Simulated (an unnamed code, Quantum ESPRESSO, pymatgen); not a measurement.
# Which functional reproduces the cell of Si3N4?

A determination of Si3N4 (doi:10.1016/0272-8842(95)95885-L, 1995; from the Crystallography Open Database) has the symmetry P6_3/m by its coordinates and, in the standard setting, a = 7.6093 Å, c = 2.9079 Å; the temperature isn't stated. Of 1 other database entry left by a screen for date, conditions and known doubts (one for each paper, copies merged, outliers from papers on other subjects dropped), 1 agrees within 0.3 % on the edges; its volume differs by +0.3 %. The database also has entries of this formula in P31c, P6_3 and Fd-3m, which weren't examined. The runs start from another database entry of the same phase, not among these (a = 7.6044 Å, c = 2.9063 Å). The calculations give a static lattice, without the thermal and zero-point expansion that the measured cell holds, so a cell somewhat smaller than measured can be the better one. How near does each level of theory come, and at what cost?

Calculated with the unnamed code; plane-wave DFT, scalar-relativistic, without spin-orbit coupling; levels PBE, LDA and PBEsol-D3(BJ), program as each step says.

### 1. Starting point

The structure is hexagonal, space group P6_3/m (No. 176). Conventional cell: a = 7.604 Å, b = 7.604 Å, c = 2.906 Å, α = 90.00°, β = 90.00°, γ = 120.00°. Nearest to Si lie 4 N at 1.73 to 1.74 Å. N has 3 Si at 1.74 Å nearest. N has 3 Si at 1.73 Å nearest. Farther neighbours and most contacts between anions are not listed.

Structure file:

```
Si N
1.0
     7.60440    0.00000    0.00000
    -3.80220    6.58560    0.00000
     0.00000    0.00000    2.90630
Si N
6 8
Direct
  0.76848 0.17456 0.25000
  0.59392 0.76848 0.75000
  0.82544 0.59392 0.25000
  0.23152 0.82544 0.75000
  0.40608 0.23152 0.25000
  0.17456 0.40608 0.75000
  0.03050 0.33024 0.25000
  0.70026 0.03050 0.75000
  0.66976 0.70026 0.25000
  0.96950 0.66976 0.75000
  0.29974 0.96950 0.25000
  0.33024 0.29974 0.75000
  0.66667 0.33333 0.25000
  0.33333 0.66667 0.75000
```

### 2. PBE, the base run

PBE is the base level; it sets the cell against which the other runs are read. The cutoff is 420 eV.

The input, input.yaml:

```yaml
crystal:
  lattice:
    - [7.6044, 0.0, 0.0]
    - [-3.8022, 6.5856035805, 0.0]
    - [0.0, 0.0, 2.9063]
  atoms:
    - { symbol: Si, position: [0.768477, 0.174557, 0.25] }
    - { symbol: Si, position: [0.59392, 0.768477, 0.75] }
    - { symbol: Si, position: [0.825443, 0.59392, 0.25] }
    - { symbol: Si, position: [0.231523, 0.825443, 0.75] }
    - { symbol: Si, position: [0.40608, 0.231523, 0.25] }
    - { symbol: Si, position: [0.174557, 0.40608, 0.75] }
    - { symbol: "N", position: [0.0305, 0.33024, 0.25] }
    - { symbol: "N", position: [0.70026, 0.0305, 0.75] }
    - { symbol: "N", position: [0.66976, 0.70026, 0.25] }
    - { symbol: "N", position: [0.9695, 0.66976, 0.75] }
    - { symbol: "N", position: [0.29974, 0.9695, 0.25] }
    - { symbol: "N", position: [0.33024, 0.29974, 0.75] }
    - { symbol: "N", position: [0.6666666667, 0.3333333333, 0.25] }
    - { symbol: "N", position: [0.3333333333, 0.6666666667, 0.75] }
kpoints:
  mp_grid: { grid: [4, 4, 9] }
scf:
  occupations: { method: fermi_dirac, width: 0.05 }
hamiltonian:
  xc: pbe
  pseudopotentials: { kind: paw, paw: { folder: soft_1 } }
relax:
  f_tol: 0.01
  max_steps: 60
  cell: { stress_tol: 0.02 }
output:
  forces: true
  stress: true
```

Launch:

```console
> dft run input.yaml --threads 4 --pin off --max-ram 8192MiB --backend cpu --events-out ev --progress --plain --runs-dir out
```

Numbers of over 12 decimals in the logs are rounded to 6 here.

The program printed:

```text
Engine: dft, aarch64-unknown-linux-gnu
Pseudopotentials: kind: paw
Pseudopotential: Si, paw, valence charge 4, recommended cutoff 420 eV (normal), soft_1/Si.paw
Pseudopotential: N, paw, valence charge 5, recommended cutoff 420 eV (normal), soft_1/N.paw
Functional definition: PBE
  parameter kappa = 0.804
  parameter beta = 0.066725
  exchange = pbe_x(kappa = kappa, mu = beta*pi^2/3)
  correlation = pbe_c(beta = beta)
Crystal: 14 atoms, lattice volume = 145.546 Å³
Basis set: ecut = 420 eV, 2823 PW (Γ), exchange–correlation on 108×108×40 points (8 copies of the dense FFT grid, shifted against one another)
Bands: 46, of which v1, the nominal top of the filled ones, is band 32 counted from 1 (31 counted from 0)
Symmetry: 12 space group operations
Space group: P63/m (ITA 176), of the structure as read, at distance tolerance 5.3e-5 Å
k-points: 20 of 144
Non-local potential: Si, projectors of the file, l = 0: 2, l = 1: 2, l = 2: 1
Non-local potential: N, projectors of the file, l = 0: 2, l = 1: 2, l = 2: 1
PAW form: soft (Blöchl's): semilocal exchange-correlation on the pseudo side does not see the compensation charge
PAW one-centre angular grid: Si, 110 points (default); XC on 64 Gauss nodes
PAW one-centre angular grid: N, 110 points (default); XC on 64 Gauss nodes
Initial density: superposition of atomic densities (chi_scale 0.1, normalization cell, long waves kept (reshape's long-wave potential 0.02 eV rms))
Initial wavefunctions: pseudopotential atomic-orbital guess
Functional: x = pbe(κ = 0.804, μ = 0.219515), c = pbe(β = 0.066725)
SCF iter   1: F=—  HF=-6913.316770 eV  |F-HF|=—  |Δ(HF+E_count)|=         —  Δρ=1.57e-1  dr2=3.73e1  ethr=3.10e-3  ⟨swp⟩=7.3  Hψ=4559  notcnv=0  defer=5
preconditioner: auto → Resta (q_TF=auto, 2.379 Å⁻¹)  ε∞=3.5  [insulator: Δε(μ)=6.023 eV  Ē_g=15.531 eV  σ=0.050 eV  W_gap=1.00  n_scr=32 (ndim 8)  ℏωp=24.6 eV  f_vac=0.009  D(μ)=0.00/eV (n_scr^D=0)  ε∞_Penn≈3.5]
SCF iter   2: F=—  HF=-6902.036508 eV  |F-HF|=—  |Δ(HF+E_count)|=    1.13e1  Δρ=4.96e-2  dr2=2.09e0  ethr=3.10e-3  ⟨swp⟩=3.7  Hψ=2456  notcnv=0  defer=163
SCF iter   3: F=—  HF=-6901.781644 eV  |F-HF|=—  |Δ(HF+E_count)|=   2.55e-1  Δρ=2.49e-2  dr2=5.03e-1  ethr=3.10e-3  ⟨swp⟩=1.2  Hψ=994  notcnv=0  defer=163
SCF iter   4: F=—  HF=-6901.766222 eV  |F-HF|=—  |Δ(HF+E_count)|=   1.54e-2  Δρ=2.17e-3  dr2=8.59e-3  ethr=7.87e-4  ⟨swp⟩=2.1  Hψ=876  notcnv=0  defer=163
SCF iter   5: F=—  HF=-6901.773516 eV  |F-HF|=—  |Δ(HF+E_count)|=   7.29e-3  Δρ=1.51e-3  dr2=3.35e-3  ethr=1.34e-5  ⟨swp⟩=2.0  Hψ=1508  notcnv=0  defer=163
SCF iter   6: F=—  HF=-6901.773436 eV  |F-HF|=—  |Δ(HF+E_count)|=   8.05e-5  Δρ=4.09e-4  dr2=2.77e-4  ethr=5.23e-6  ⟨swp⟩=2.0  Hψ=1330  notcnv=0  defer=163
SCF iter   7: F=—  HF=-6901.773591 eV  |F-HF|=—  |Δ(HF+E_count)|=   1.56e-4  Δρ=8.27e-5  dr2=1.63e-5  ethr=4.32e-7  ⟨swp⟩=2.0  Hψ=1326  notcnv=0  defer=163
SCF iter   8: F=—  HF=-6901.773398 eV  |F-HF|=—  |Δ(HF+E_count)|=   1.93e-4  Δρ=2.06e-5  dr2=6.78e-7  ethr=2.55e-8  ⟨swp⟩=2.0  Hψ=1501  notcnv=0  defer=163
SCF iter   9: F=-6901.773400 eV  HF=-6901.773400 eV  |F-HF|=2.47e-8  |Δ(HF+E_count)|=   1.63e-6  Δρ=2.93e-6  dr2=1.16e-8  ethr=1.56e-10  ⟨swp⟩=5.2  Hψ=3413  notcnv=0
SCF 1 converged in 9 iterations: F = -6901.773400 eV  dr2 = 1.16e-8
  greatest PAW one-centre occupation: 0.794 electrons in one spin orbital (limit 2), on the N atom at site 13 (counted from 0), in its partial waves of l = 0
relax step   1: F+E_penalty+E_count = -6901.77340002 eV  Δ(F+E_penalty+E_count) = +0.000e0 eV  max|allowed force component| = 4.573e-2 eV/Å  Δτ_max = 0.0000 Å  P = +5.536 GPa  Ω = 145.546 Å³  (9 SCF iters, dr2 threshold 1.00e-7 eV, accepted)
[...]
relax step   2: F+E_penalty+E_count = -6901.81225524 eV  Δ(F+E_penalty+E_count) = -3.886e-2 eV  max|allowed force component| = 3.039e-2 eV/Å  Δτ_max = 0.0039 Å  P = +2.697 GPa  Ω = 147.184 Å³  energy of the carried Pulay correction = -2.533e-3 eV  (5 SCF iters, dr2 threshold 1.40e-6 eV, accepted)
[...]
relax step   3: F+E_penalty+E_count = -6901.82320192 eV  Δ(F+E_penalty+E_count) = -1.095e-2 eV  max|allowed force component| = 8.323e-3 eV/Å  Δτ_max = 0.0010 Å  P = +0.100 GPa  Ω = 148.726 Å³  energy of the carried Pulay correction = -4.893e-3 eV  (5 SCF iters, dr2 threshold 1.40e-6 eV, accepted)
[...]
relax step   4: F+E_penalty+E_count = -6901.82316822 eV  Δ(F+E_penalty+E_count) = +3.370e-5 eV  max|allowed force component| = 3.450e-3 eV/Å  Δτ_max = 0.0007 Å  P = +0.004 GPa  Ω = 148.778 Å³  energy of the carried Pulay correction = -4.973e-3 eV  (5 SCF iters, dr2 threshold 3.14e-8 eV, accepted)
[...]
relax step   5: F+E_penalty+E_count = -6901.82883744 eV  Δ(F+E_penalty+E_count) = -5.669e-3 eV  max|allowed force component| = 3.429e-3 eV/Å  Δτ_max = 0.0000 Å  P = +0.073 GPa  Ω = 148.778 Å³  stress off target by 8.88e-2 GPa  SCF on the basis re-selected at this cell (its energy is not comparable with the rows above)  (7 SCF iters)
[...]
relax step   6: F+E_penalty+E_count = -6901.82878750 eV  Δ(F+E_penalty+E_count) = +4.993e-5 eV  max|allowed force component| = 4.636e-4 eV/Å  Δτ_max = 0.0004 Å  P = +0.000 GPa  Ω = 148.821 Å³  energy of the carried Pulay correction = -6.485e-5 eV  (4 SCF iters, dr2 threshold 1.97e-8 eV, accepted)
[...]
relax step   7: F+E_penalty+E_count = -6901.82891073 eV  Δ(F+E_penalty+E_count) = -1.232e-4 eV  max|allowed force component| = 4.611e-4 eV/Å  Δτ_max = 0.0000 Å  P = +0.001 GPa  Ω = 148.821 Å³  stress off target by 3.25e-3 GPa  SCF on the basis re-selected at this cell (its energy is not comparable with the rows above)  (7 SCF iters)
basis re-selected at this cell: Δ(F+E_penalty+E_count) = -1.232e-4 eV, ΔP = +0.001 GPa vs the last step (what re-selecting the basis moved, of the pressure what is left beyond the Pulay correction that the steps carried, after the strain that the cell walked since its last selection, with what the two solves' SCF thresholds leave and, on support functions, any second-order correction that the steps lacked; it is no m [...]
SCF converged after 7 iterations
Free energy (F): -6901.828911 eV
Harris-Foulkes:  -6901.828911 eV  (|F-HF|=2.73e-12)
Internal energy: -6901.828911 eV  (E = F + TS)
E sigma→0 (E₀):  -6901.828911 eV
Fermi energy:    10.167733 eV
--- Per-component energies (eV) ---
  E_band       = 50.515493
  E_kinetic    = 1327.800461
  E_local      = -2044.065211  (includes V_loc(G=0)·N_el)
  E_nonlocal   = 403.914780
  E_hartree    = 722.355732
  E_xc         = -826.262244
  E_vxc        = -905.483272  (∫ρ·V_xc dr)
  E_paw        = -4097.937001  (= ΣΔE_a)
  E_vpaw       = -176.369951  (= ΣTr[D̂ρ^β])
  E_aug_tail   = 0.007233  (compensation charges beyond the density's cutoff)
  E_ewald      = -2387.642661
  E_smearing   = -0.000000  (= −TS)
  E_closure    = 0.000000  (closes the sum)
  Σ components = -6901.828911   (vs F -6901.828911, Δ=0.00e0)
--- Forces (eV/Å), atoms counted from 1 ---
  atom   1  Si    -0.00040996    -0.00021204    -0.00000000
  atom   2  Si    -0.00002135    -0.00046106     0.00000000
  atom   3  Si     0.00038861    -0.00024902    -0.00000000
  atom   4  Si     0.00040996     0.00021204     0.00000000
  atom   5  Si     0.00002135     0.00046106    -0.00000000
  atom   6  Si    -0.00038861     0.00024902     0.00000000
  atom   7  N      0.00029576     0.00015354     0.00000000
  atom   8  N      0.00001491     0.00033290    -0.00000000
  atom   9  N     -0.00028085     0.00017937    -0.00000000
  atom  10  N     -0.00029576    -0.00015354    -0.00000000
  atom  11  N     -0.00001491    -0.00033290     0.00000000
  atom  12  N      0.00028085    -0.00017937     0.00000000
  atom  13  N      0.00000000     0.00000000     0.00000000
  atom  14  N     -0.00000000    -0.00000000    -0.00000000
  max |Σ_I F_I| component: 2.31e-18 eV/Å
--- Stress (GPa, compression-positive) ---
       -0.000202       0.000002       0.000000
       -0.000002      -0.000202       0.000000
        0.000000       0.000000       0.003254
  P = ⅓ Tr σ = 0.0010 GPa (0.010 kbar)
--- Relaxed structure (5 steps of the walk, 5 accepted, 2 SCFs on fresh bases) ---
  F+E_penalty+E_count = -6901.82891073 eV   max|allowed force component| = 4.611e-4 eV/Å   (the final SCF, on the basis selected at the relaxed cell)
  cell:  # Å, volume = 148.8207 Å³
    - [7.663192, -2.870145110754716e-19, 0]
    - [-3.831596, 6.636519, 0]
    - [0, 0, 2.926264]
  atoms:
    - { symbol: Si, position: [0.768902, 0.175004, 0.25] }
    - { symbol: Si, position: [0.593898, 0.768902, 0.75] }
    - { symbol: Si, position: [0.824996, 0.593898, 0.25] }
    - { symbol: Si, position: [0.231098, 0.824996, 0.75] }
    - { symbol: Si, position: [0.406102, 0.231098, 0.25] }
    - { symbol: Si, position: [0.175004, 0.406102, 0.75] }
    - { symbol: N, position: [0.030827, 0.330000, 0.25] }
    - { symbol: N, position: [0.700827, 0.030827, 0.75] }
    - { symbol: N, position: [0.670000, 0.700827, 0.25] }
    - { symbol: N, position: [0.969173, 0.670000, 0.75] }
    - { symbol: N, position: [0.299173, 0.969173, 0.25] }
    - { symbol: N, position: [0.330000, 0.299173, 0.75] }
    - { symbol: N, position: [0.666667, 0.333333, 0.25] }
    - { symbol: N, position: [0.333333, 0.666667, 0.75] }
```

Elapsed: 14 s, on 4 threads of Arm Neoverse V2, shared host; peak memory 0.53 GiB; 50 s of CPU time.

Step by step:

```tsv
step	energy less that of the first step (eV)	largest force component (eV/Å)	pressure (GPa)	volume (Å³)
1	0.0000	0.0457	5.54	145.55
2	-0.0389	0.0304	2.70	147.18
3	-0.0498	0.0083	0.10	148.73
4	-0.0498	0.0034	0.00	148.78
5*	-0.0554	0.0034	0.07	148.78
6	-0.0554	0.0005	0.00	148.82
7*	-0.0555	0.0005	0.00	148.82
```

Relaxation steps marked * repeat the geometry before them on a plane-wave basis chosen anew for their cell, so energy and pressure can jump there.

Forces are held to the 12 operations that the run works with; a distortion that breaks them can't arise in this run.

```tsv
conventional cell, symmetrised	before	after	change
a (Å)	7.604	7.663	+0.8 %
b (Å)	7.604	7.663	+0.8 %
c (Å)	2.906	2.926	+0.7 %
volume (Å³/atom)	10.40	10.63	+2.2 %
```

The relaxed structure:

```
Si N
1.0
     7.66319    0.00000    0.00000
    -3.83160    6.63652    0.00000
     0.00000    0.00000    2.92626
Si N
6 8
Cartesian
  5.2217 1.1614 0.7316
  1.6050 5.1028 2.1947
  4.0465 3.9414 0.7316
  -1.3901 5.4751 2.1947
  2.2266 1.5337 0.7316
  -0.2149 2.6951 2.1947
  -1.0282 2.1901 0.7316
  5.2525 0.2046 2.1947
  2.4491 4.6510 0.7316
  4.8598 4.4465 2.1947
  -1.4209 6.4319 0.7316
  1.3825 1.9855 2.1947
  3.8316 2.2122 0.7316
  0.0000 4.4243 2.1947
```

Conventional cell: a = 7.6632 Å (+0.71 %), c = 2.9263 Å (+0.63 %); volume 10.630 Å³ an atom.

PBE: volume error +2.1 %.

### 3. LDA

The local density approximation comes next; it usually gives cells that are too small.

Edit input.yaml of step 2 so:

```diff
@@ -25,4 +25,4 @@
 hamiltonian:
-  xc: pbe
-  pseudopotentials: { kind: paw, paw: { folder: soft_1 } }
+  xc: lda
+  pseudopotentials: { kind: paw, paw: { folder: soft_1 }, xc_functional: pbe }
 relax:
```

The program printed:

```text
[...]
Crystal: 14 atoms, lattice volume = 145.546 Å³
Basis set: ecut = 420 eV, 2823 PW (Γ)
Bands: 46, of which v1, the nominal top of the filled ones, is band 32 counted from 1 (31 counted from 0)
Symmetry: 12 space group operations
[...]
k-points: 20 of 144
[...]
- { symbol: N, position: [0.029498, 0.330134, 0.25] }
    - { symbol: N, position: [0.699365, 0.029498, 0.75] }
    - { symbol: N, position: [0.669866, 0.699365, 0.25] }
    - { symbol: N, position: [0.970502, 0.669866, 0.75] }
    - { symbol: N, position: [0.300635, 0.970502, 0.25] }
    - { symbol: N, position: [0.330134, 0.300635, 0.75] }
    - { symbol: N, position: [0.666667, 0.333333, 0.25] }
    - { symbol: N, position: [0.333333, 0.666667, 0.75] }
[key lines of the parts left out:]
SCF converged after 5 iterations
Free energy (F): -6660.720129 eV
Fermi energy:    10.301066 eV
P = ⅓ Tr σ = -0.0009 GPa (-0.009 kbar)
```

Run time: 12 s. Hardware: 4 threads; peak memory 0.5 GiB.

The PAW files were generated with PBE; the program regenerates their frozen core and local potential for this functional.

Conventional cell: a = 7.5736 Å (-0.47 %), c = 2.8914 Å (-0.57 %); volume 10.259 Å³ an atom.

LDA: volume error -1.5 %, against +2.1 % for PBE; the edges move by 1.19 % at most.

(Part 1 of 2 ends here.)

[Logs are printed without paths, hosts, clocks, repeated set-up lines and the standing remarks that a program may print on its own settings, such as how far it seeks lower states.]

[Hosts, paths, dates, database ids (printed as entryN), source tags and the programs' standing remarks are cut or masked in the printed files.]

[Quantum ESPRESSO's closing line is left out.]

[This study's Quantum ESPRESSO runs used version 7.5.]
